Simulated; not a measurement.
# Sr2TaGaO6 (I4/m): a sound gap and some common mistakes

Aim: a reference run on Sr2TaGaO6 (I4/m), then inputs with one mistake each.

Calculated with an electronic-structure code; DFT, r2SCAN, plane waves, PAW; PAW set soft_1.

## Step 1: The starting structure

Symmetry: I4/m, No. 87, tetragonal system. Conventional cell: a = 5.575 Å, b = 5.575 Å, c = 7.895 Å, α = 90.00°, β = 90.00°, γ = 90.00°. Nearest to Sr lie 12 O at 2.70 to 2.89 Å. Nearest to Ta lie 6 O at 1.97 to 1.98 Å. Nearest to Ga lie 6 O at 1.97 to 1.98 Å. Nearest to O lie 1 Ga at 1.97 Å and 1 Ta at 1.97 Å and 4 Sr at 2.79 Å. Nearest to O lie 1 Ga at 1.98 Å and 1 Ta at 1.98 Å and 4 Sr at 2.70 to 2.89 Å. Farther neighbours and most contacts between anions are not listed.

As a file:

```cif
data_structure
_symmetry_space_group_name_H-M 'P 1'
_symmetry_Int_Tables_number 1
_cell_length_a 5.5790
_cell_length_b 5.5790
_cell_length_c 5.5790
_cell_angle_alpha 120.042
_cell_angle_beta 120.042
_cell_angle_gamma 89.927
_cell_volume 122.71
loop_
_atom_site_label
_atom_site_type_symbol
_atom_site_fract_x
_atom_site_fract_y
_atom_site_fract_z
_atom_site_occupancy
Sr1 Sr 0.75000 0.25000 0.50000 1
Sr2 Sr 0.25000 0.75000 0.50000 1
Ta3 Ta 0.50000 0.50000 0.00000 1
Ga4 Ga 0.00000 0.00000 0.00000 1
O5 O 0.24990 0.24990 0.00000 1
O6 O 0.75010 0.75010 0.00000 1
O7 O 0.23270 0.26710 0.49980 1
O8 O 0.26710 0.76730 0.03440 1
O9 O 0.76730 0.73290 0.50020 1
O10 O 0.73290 0.23270 0.96560 1
```

The cell and positions come from the Crystallography Open Database and are kept as given unless a step says otherwise. Spin-orbit coupling is left out unless a step names it.

## Step 2: The sound run: r2SCAN bands

The cheap functional maps the bands first; the places of the edges decide which points the dearer methods must see.

input.yaml

```yaml
crystal:
  lattice:
    - [-2.787695, 2.787695, 3.94745]
    - [2.787695, -2.787695, 3.94745]
    - [2.787695, 2.787695, -3.94745]
  atoms:
    - { symbol: Sr, position: [0.75, 0.25, 0.5] }
    - { symbol: Sr, position: [0.25, 0.75, 0.5] }
    - { symbol: Ta, position: [0.5, 0.5, 0.0] }
    - { symbol: Ga, position: [0.0, 0.0, 0.0] }
    - { symbol: O, position: [0.2499, 0.2499, 0.0] }
    - { symbol: O, position: [0.7501, 0.7501, 0.0] }
    - { symbol: O, position: [0.2327, 0.2671, 0.4998] }
    - { symbol: O, position: [0.2671, 0.7673, 0.0344] }
    - { symbol: O, position: [0.7673, 0.7329, 0.5002] }
    - { symbol: O, position: [0.7329, 0.2327, 0.9656] }
kpoints:
  mp_grid: { grid: [6, 6, 6] }
  band_path:
    path:
      - [[0.0, 0.0, 0.0], [0.0, 0.0, 0.5], [0.25, 0.25, 0.25], [0.0, 0.5, 0.0], [0.0, 0.0, 0.0], [0.5, 0.5, -0.5], [0.37468013, 0.62531987, -0.37468013]]
      - [[-0.37468013, 0.37468013, 0.37468013], [0.0, 0.0, 0.0]]
      - [[0.0, 0.0, 0.5], [-0.24936026, 0.24936026, 0.5]]
      - [[0.5, 0.5, -0.24936026], [0.5, 0.5, -0.5]]
    npoints: 10
hamiltonian:
  xc: r2scan
  pseudopotentials: { kind: paw, paw: { folder: soft_1 } }
scf:
  occupations: { method: fermi_dirac, width: 0.02 }
  n_extra_bands: 7
output:
  eigenvalues: true
  forces: true
  stress: true
```

Run with:

```
$ dft run input.yaml --threads 24 --pin off --max-ram 82944MiB --backend cuda --events-out ev --progress --plain --runs-dir out --devices 1 --max-vram 78GiB
```

Numbers of over 12 decimals in the logs are rounded to 6 here.

Log:

```text
scf.n_extra_bands = 7 over 41 filled bands (N_el = 82.0): the run solves 48 bands
GPUs: using 1 of 1 available (devices: 1).
Engine: dft, aarch64-unknown-linux-gnu
Pseudopotentials: kind: paw
Pseudopotential: Sr, paw, valence charge 10, recommended cutoff 500 eV (meta_gga), soft_1/Sr.paw
Pseudopotential: Ta, paw, valence charge 13, recommended cutoff 500 eV (meta_gga), soft_1/Ta.paw
Pseudopotential: Ga, paw, valence charge 13, recommended cutoff 500 eV (meta_gga), soft_1/Ga.paw
Pseudopotential: O, paw, valence charge 6, recommended cutoff 500 eV (meta_gga), soft_1/O.paw
Functional definition: r2SCAN
  parameter k0 = 0.174
  parameter k1 = 0.065
  parameter a1 = 4.9479
  exchange = r2scan_x(k0 = k0, k1 = k1, a1 = a1)
  correlation = r2scan_c
concurrent solve slots: 18 of 24 are kept, ahead of what memory takes: no pass of the eigensolver takes more rounds on 18
device memory: the entry about to start is reckoned to put 11.2 GiB on a device that reports 159.4 GiB free (of which the cap on the GPU budget leaves the run 78.0 GiB)
GPU FFT provider: cuFFT
GPU libraries: cuBLAS 13.8.1, cuFFT 12.4.0, cuSOLVER 12.3.2
GPU matrix products: emulated (plane waves: as basis.precision tells), large ones in fixed point in workspaces of 1.00 GiB
Crystal: 10 atoms, lattice volume = 122.706 Å³
Basis set: ecut = 500 eV, 3119 PW (Γ), exchange–correlation on 180×180×180 points (64 copies of the dense FFT grid, shifted against one another)
Bands: 48, of which v1, the nominal top of the filled ones, is band 41 counted from 1 (40 counted from 0)
Symmetry: 8 space group operations
Space group: I4/m (ITA 87), of the structure as read, at distance tolerance 5.0e-5 Å
k-points: 36 of 216
Non-local potential: Sr, projectors of the file, l = 0: 3, l = 1: 2, l = 2: 2
Non-local potential: Ta, projectors of the file, l = 0: 3, l = 1: 2, l = 2: 2, l = 3: 1
Non-local potential: Ga, projectors of the file, l = 0: 2, l = 1: 2, l = 2: 3, l = 3: 1
Non-local potential: O, projectors of the file, l = 0: 2, l = 1: 2, l = 2: 1
PAW form: soft (Blöchl's): semilocal exchange-correlation on the pseudo side does not see the compensation charge
PAW frozen core: Sr, regenerated for the run's functional (the file was generated under x = pbe(κ = 0.804, μ = 0.219515), c = pbe(β = 0.066725))
PAW frozen core: Ta, regenerated for the run's functional (the file was generated under x = pbe(κ = 0.804, μ = 0.219515), c = pbe(β = 0.066725))
PAW frozen core: Ga, regenerated for the run's functional (the file was generated under x = pbe(κ = 0.804, μ = 0.219515), c = pbe(β = 0.066725))
PAW frozen core: O, regenerated for the run's functional (the file was generated under x = pbe(κ = 0.804, μ = 0.219515), c = pbe(β = 0.066725))
[...]
SCF iter   7: F=—  HF=-24272.171267 eV  |F-HF|=—  |Δ(HF+E_count)|=   4.82e-5  Δρ=1.07e-4  dr2=1.38e-5  dr2_τ=3.03e-6  ethr=1.28e-7  ⟨swp⟩=2.0  Hψ=2977  notcnv=0  defer=80
SCF iter   8: F=—  HF=-24272.171264 eV  |F-HF|=—  |Δ(HF+E_count)|=   2.75e-6  Δρ=2.55e-5  dr2=5.80e-7  dr2_τ=7.44e-8  ethr=1.69e-8  ⟨swp⟩=2.3  Hψ=2495  notcnv=0  defer=80
SCF iter   9: F=-24272.171265 eV  HF=-24272.171265 eV  |F-HF|=8.74e-9  |Δ(HF+E_count)|=   1.46e-7  Δρ=3.73e-6  dr2=9.79e-9  dr2_τ=4.53e-9  ethr=1.22e-10  ⟨swp⟩=17.0  Hψ=9194  notcnv=0
SCF 1 converged in 9 iterations: F = -24272.171265 eV  dr2 = 9.79e-9
[...]
device memory: the entry about to start is reckoned to put 7.4 GiB on a device that reports 157.2 GiB free (of which the cap on the GPU budget leaves the run 78.0 GiB)
NSCF: frozen V_eff on 94 k-points, pencils in batches of 32, up to order 212
SCF converged after 9 iterations
Free energy (F): -24272.171265 eV
Harris-Foulkes:  -24272.171265 eV  (|F-HF|=8.74e-9)
Internal energy: -24272.171265 eV  (E = F + TS)
E sigma→0 (E₀):  -24272.171265 eV
Fermi energy:    11.943024 eV
--- Per-component energies (eV) ---
  E_band       = -299.518110
  E_kinetic    = 1994.197488
  E_local      = -5132.360591  (includes V_loc(G=0)·N_el)
  E_nonlocal   = 683.922972
  E_hartree    = 2132.136749
  E_xc         = -1122.667893
  E_vxc        = -1276.009557  (∫ρ·V_xc dr)
  E_paw        = -16765.286957  (= ΣΔE_a)
  E_vpaw       = -906.394507  (= ΣTr[D̂ρ^β])
  E_aug_tail   = 0.001812  (compensation charges beyond the density's cutoff)
  E_vtau       = 72.852887  (kinetic-family band-sum trace: ∫τ·v_τ [+ j·A + Jᵃ·Aᵃ] dr)
  E_ewald      = -6060.221522
  E_core_change = -1.893322  (= ΣΔE_core)
  E_smearing   = -0.000000  (= −TS)
  E_closure    = -0.000000  (closes the sum)
  Σ components = -24272.171265   (vs F -24272.171265, Δ=0.00e0)
--- Forces (eV/Å), atoms counted from 1 ---
  atom   1  Sr     0.00000000     0.00000000     0.00000000
  atom   2  Sr    -0.00000000     0.00000000     0.00000000
  atom   3  Ta    -0.00000000    -0.00000000     0.00000000
  atom   4  Ga     0.00000000    -0.00000000     0.00000000
  atom   5  O      0.00000000     0.00000000    -0.00606413
  atom   6  O      0.00000000     0.00000000     0.00606413
  atom   7  O      0.03643107    -0.01935407    -0.00000000
  atom   8  O      0.01935407     0.03643107     0.00000000
  atom   9  O     -0.03643107     0.01935407    -0.00000000
  atom  10  O     -0.01935407    -0.03643107     0.00000000
  max |Σ_I F_I| component: 6.94e-18 eV/Å
--- Stress (GPa, compression-positive) ---
       -0.060987       0.000002       0.000000
       -0.000002      -0.060987       0.000000
        0.000000       0.000000       0.291443
  P = ⅓ Tr σ = 0.0565 GPa (0.565 kbar)
--- Band table (eV; the first three rows and the last of 36) ---
  k-point 0: bands = [... 37 lower, 9.0753, 9.5760, 9.6536, 9.6536, 14.2229, 14.2229, 14.2508, 15.6782, ... 3 higher]
  k-point 1: bands = [... 37 lower, 8.9229, 9.3481, 9.3708, 9.6403, 14.2606, 14.5157, 14.5269, 16.1106, ... 3 higher]
  k-point 2: bands = [... 37 lower, 8.5844, 8.8703, 8.8853, 9.6085, 14.3469, 15.0147, 15.0873, 16.1941, ... 3 higher]
  k-point 35: bands = [... 37 lower, 8.1342, 8.7272, 8.7272, 9.5656, 14.4075, 15.3807, 15.3807, 15.5896, ... 3 higher]
```

Elapsed: 2.2 s, on 1 × NVIDIA GB200 (shared by 2 runs) with 24 threads of Arm Neoverse V2, shared host; peak memory 1.2 GiB; 13 s of CPU time.

This step gave:

* pressure: 0.05649 GPa
* filled bands: 41
* gap: 4.569 eV
* valence top at: Γ
* conduction bottom at: Γ
* least direct gap: 4.569 eV

The gap is direct, at Γ.

## Step 3: Faulty input 1

input.yaml, the sections that differ from step 2:

```yaml
kpoints:
  mp_grid: { grid: [3, 3, 3] }
# crystal, hamiltonian, scf, output: as in step 2
```

Log:

```text
[...]
GPUs: using 1 of 1 available (devices: 1).
[...]
GPU FFT provider: cuFFT
GPU libraries: cuBLAS 13.8.1, cuFFT 12.4.0, cuSOLVER 12.3.2
[...]
Crystal: 10 atoms, lattice volume = 122.706 Å³
Basis set: ecut = 500 eV, 3119 PW (Γ), exchange–correlation on 180×180×180 points (64 copies of the dense FFT grid, shifted against one another)
Bands: 48, of which v1, the nominal top of the filled ones, is band 41 counted from 1 (40 counted from 0)
Symmetry: 8 space group operations
[...]
k-points: 6 of 27
[...]
GPU buffer pool allocated for 91125 grid points (all kernels)
[...]
SCF iter   1: F=—  HF=-24271.956825 eV  |F-HF|=—  |Δ(HF+E_count)|=         —  Δρ=7.09e-2  dr2=3.99e0  dr2_τ=5.49e-1  ethr=3.10e-3  ⟨swp⟩=11.8  Hψ=1506  notcnv=0
[...]
SCF iter   9: F=-24272.161083 eV  HF=-24272.161083 eV  |F-HF|=8.66e-9  |Δ(HF+E_count)|=   1.54e-7  Δρ=3.63e-6  dr2=8.60e-9  dr2_τ=3.84e-9  ethr=1.22e-10  ⟨swp⟩=16.7  Hψ=1493  notcnv=0
SCF 1 converged in 9 iterations: F = -24272.161083 eV  dr2 = 8.60e-9
[...]
SCF converged after 9 iterations
Free energy (F): -24272.161083 eV
[...]
Internal energy: -24272.161083 eV  (E = F + TS)
E sigma→0 (E₀):  -24272.161083 eV
Fermi energy:    11.940366 eV
[...]
--- Forces (eV/Å), atoms counted from 1 ---
  atom   1  Sr    -0.00000000    -0.00000000     0.00000000
  atom   2  Sr    -0.00000000    -0.00000000     0.00000000
  atom   3  Ta    -0.00000000     0.00000000    -0.00000000
  atom   4  Ga     0.00000000    -0.00000000     0.00000000
  atom   5  O     -0.00000000     0.00000000    -0.00256762
  atom   6  O     -0.00000000     0.00000000     0.00256762
  atom   7  O      0.04057866    -0.01868903    -0.00000000
  atom   8  O      0.01868903     0.04057866     0.00000000
  atom   9  O     -0.04057866     0.01868903    -0.00000000
  atom  10  O     -0.01868903    -0.04057866     0.00000000
  max |Σ_I F_I| component: 1.73e-17 eV/Å
--- Stress (GPa, compression-positive) ---
       -0.045751       0.000002       0.000000
       -0.000002      -0.045751       0.000000
        0.000000       0.000000       0.304093
  P = ⅓ Tr σ = 0.0709 GPa (0.709 kbar)
--- Band table (eV; the first three rows and the last of 6) ---
  k-point 0: bands = [... 37 lower, 9.0780, 9.5787, 9.6565, 9.6565, 14.2223, 14.2223, 14.2501, 15.6781, ... 3 higher]
  k-point 1: bands = [... 37 lower, 8.5869, 8.8729, 8.8879, 9.6113, 14.3461, 15.0144, 15.0869, 16.1945, ... 3 higher]
  k-point 2: bands = [... 37 lower, 9.1016, 9.1616, 9.1795, 9.3334, 14.5298, 14.5798, 14.6281, 16.8752, ... 3 higher]
  k-point 5: bands = [... 37 lower, 8.7061, 8.8186, 9.0002, 9.2308, 14.6180, 15.0474, 15.1252, 16.5600, ... 3 higher]
```

It took 1.5 s on 1 × NVIDIA GB200 (shared by 2 runs) with 24 threads; peak memory 1.1 GiB; 3.1 s of CPU time.

It printed:

```
Fermi energy     : 11.94 eV
pressure         : 0.07086 GPa
gap              : 4.566 eV
least direct gap : 4.566 eV
```

**Question.** What is the fault?

The run ended normally, though the input holds a fault or crude settings.

The fault: gap read off a coarse mesh, no band path. The gap is then the least over a few points, which may miss the edges; the density is rough too. The gap by band count reads 4.57 eV against 4.57 eV.

## Step 4: Faulty input 2

Changes to input.yaml since step 3:

```diff
@@ -17,3 +17,14 @@
 kpoints:
-  mp_grid: { grid: [3, 3, 3] }
+  mp_grid: { grid: [6, 6, 6] }
+  band_path:
+    path:
+      - [0.0, 0.0, 0.0]
+      - [0.0, 0.0, 0.5]
+      - [0.25, 0.25, 0.25]
+      - [0.0, 0.5, 0.0]
+      - [0.5, 0.5, -0.5]
+      - [0.37468013, 0.62531987, -0.37468013]
+      - [-0.37468013, 0.37468013, 0.37468013]
+      - [-0.24936026, 0.24936026, 0.5]
+    npoints: 1
 hamiltonian:
@@ -22,4 +33,5 @@
 scf:
-  occupations: { method: fermi_dirac, width: 0.02 }
+  occupations: { method: fixed }
   n_extra_bands: 7
+  max_iter: 2
 output:
```

Log:

```text
scf.n_extra_bands = 7 over 41 filled bands (N_el = 82.0): the run solves 48 bands
GPUs: using 1 of 1 available (devices: 1).
Engine: dft, aarch64-unknown-linux-gnu
Pseudopotentials: kind: paw
Pseudopotential: Sr, paw, valence charge 10, recommended cutoff 500 eV (meta_gga), soft_1/Sr.paw
Pseudopotential: Ta, paw, valence charge 13, recommended cutoff 500 eV (meta_gga), soft_1/Ta.paw
Pseudopotential: Ga, paw, valence charge 13, recommended cutoff 500 eV (meta_gga), soft_1/Ga.paw
Pseudopotential: O, paw, valence charge 6, recommended cutoff 500 eV (meta_gga), soft_1/O.paw
Functional definition: r2SCAN
  parameter k0 = 0.174
  parameter k1 = 0.065
  parameter a1 = 4.9479
  exchange = r2scan_x(k0 = k0, k1 = k1, a1 = a1)
  correlation = r2scan_c
concurrent solve slots: 18 of 24 are kept, ahead of what memory takes: no pass of the eigensolver takes more rounds on 18
device memory: the entry about to start is reckoned to put 11.2 GiB on a device that reports 160.4 GiB free (of which the cap on the GPU budget leaves the run 78.0 GiB)
GPU FFT provider: cuFFT
GPU libraries: cuBLAS 13.8.1, cuFFT 12.4.0, cuSOLVER 12.3.2
GPU matrix products: emulated (plane waves: as basis.precision tells), large ones in fixed point in workspaces of 1.00 GiB
Crystal: 10 atoms, lattice volume = 122.706 Å³
Basis set: ecut = 500 eV, 3119 PW (Γ), exchange–correlation on 180×180×180 points (64 copies of the dense FFT grid, shifted against one another)
Bands: 48, of which v1, the nominal top of the filled ones, is band 41 counted from 1 (40 counted from 0)
Symmetry: 8 space group operations
Space group: I4/m (ITA 87), of the structure as read, at distance tolerance 5.0e-5 Å
k-points: 36 of 216
Non-local potential: Sr, projectors of the file, l = 0: 3, l = 1: 2, l = 2: 2
Non-local potential: Ta, projectors of the file, l = 0: 3, l = 1: 2, l = 2: 2, l = 3: 1
Non-local potential: Ga, projectors of the file, l = 0: 2, l = 1: 2, l = 2: 3, l = 3: 1
Non-local potential: O, projectors of the file, l = 0: 2, l = 1: 2, l = 2: 1
PAW form: soft (Blöchl's): semilocal exchange-correlation on the pseudo side does not see the compensation charge
PAW frozen core: Sr, regenerated for the run's functional (the file was generated under x = pbe(κ = 0.804, μ = 0.219515), c = pbe(β = 0.066725))
PAW frozen core: Ta, regenerated for the run's functional (the file was generated under x = pbe(κ = 0.804, μ = 0.219515), c = pbe(β = 0.066725))
PAW frozen core: Ga, regenerated for the run's functional (the file was generated under x = pbe(κ = 0.804, μ = 0.219515), c = pbe(β = 0.066725))
PAW frozen core: O, regenerated for the run's functional (the file was generated under x = pbe(κ = 0.804, μ = 0.219515), c = pbe(β = 0.066725))
PAW one-centre angular grid: Sr, 302 points (default); XC on 160 Gauss nodes
PAW one-centre angular grid: Ta, 590 points (default); XC on 160 Gauss nodes
PAW one-centre angular grid: Ga, 590 points (default); XC on 160 Gauss nodes
PAW one-centre angular grid: O, 302 points (default); XC on 160 Gauss nodes
Initial density: superposition of atomic densities (chi_scale 0.1, normalization cell, long waves kept (reshape's long-wave potential 0.00 eV rms))
Initial wavefunctions: pseudopotential atomic-orbital guess
GPU buffer pool allocated for 91125 grid points (all kernels)
GPU transforms: local potential and band sums: pruned to the plane-wave sphere, on 45×45×45
Functional: x = r2scan, c = r2scan; τ floored in thin density (d = 2e-4 eV/Å³)
SCF iter   1: F=—  HF=-24271.982504 eV  |F-HF|=—  |Δ(HF+E_count)|=         —  Δρ=7.11e-2  dr2=4.03e0  dr2_τ=5.44e-1  ethr=3.10e-3  ⟨swp⟩=19.1  Hψ=23250  notcnv=0
preconditioner: auto → Resta (q_TF=auto, 2.551 Å⁻¹)  ε∞=4.3  [insulator: Δε(μ)=4.658 eV  Ē_g=15.402 eV  n_scr=26 (ndim 8)  ℏωp=28.0 eV  f_vac=0.000  ε∞_Penn≈4.3]
SCF iter   2: F=—  HF=-24272.208505 eV  |F-HF|=—  |Δ(HF+E_count)|=   2.26e-1  Δρ=3.86e-2  dr2=1.32e0  dr2_τ=5.51e-2  ethr=3.10e-3  ⟨swp⟩=13.4  Hψ=13998  notcnv=0
Error: did not converge after 2 iterations: dr2 = 1.32e0 (threshold 1.00e-7), under the density mixer `msr1`, which `scf.mixing.algorithm: auto` chose by the deck's other keys (type `scf.mixing.algorithm: msr1` to keep it); at k-index 0, counted from 0 in this SCF's own list of k-points, the highest band that the last eigensolve's fill by count filled, 9.611041 eV, and the lowest that it left empty, 14.261744 eV, lay [...]
```

The job ended after 1.6 s (1 × NVIDIA GB200 (shared by 2 runs) with 24 threads; peak memory 1.1 GiB).

What is the fault?

No converged result was reached; the numbers in the log don't describe the system.

The program's message: “Error: did not converge after 2 iterations: dr2 = 1.32e0 (threshold 1.00e-7), under the density mixer `msr1`, which `scf.mixing.algorithm: auto` chose by the deck's other keys (type `scf.mixing.algori …”

The fault: too few SCF iterations. The loop ends before the density is self-consistent.

(Continued in part 2 of 2.)

[Paths, hosts, dates, memory and timing lines, banners, echoed tables and standing remarks are left out of the program output.]

[Logs are printed without paths, hosts, clocks, repeated set-up lines and the standing remarks that a program may print on its own settings, such as how far it seeks lower states.]

[Runs of the session that timed out or met a known fault of the program may be left out.]

[Cells called generated may have been cut or substituted from an entry of the Crystallography Open Database or the Materials Project.]

[Hosts, paths, dates, database ids (printed as entryN), source tags and the programs' standing remarks are cut or masked in the printed files.]
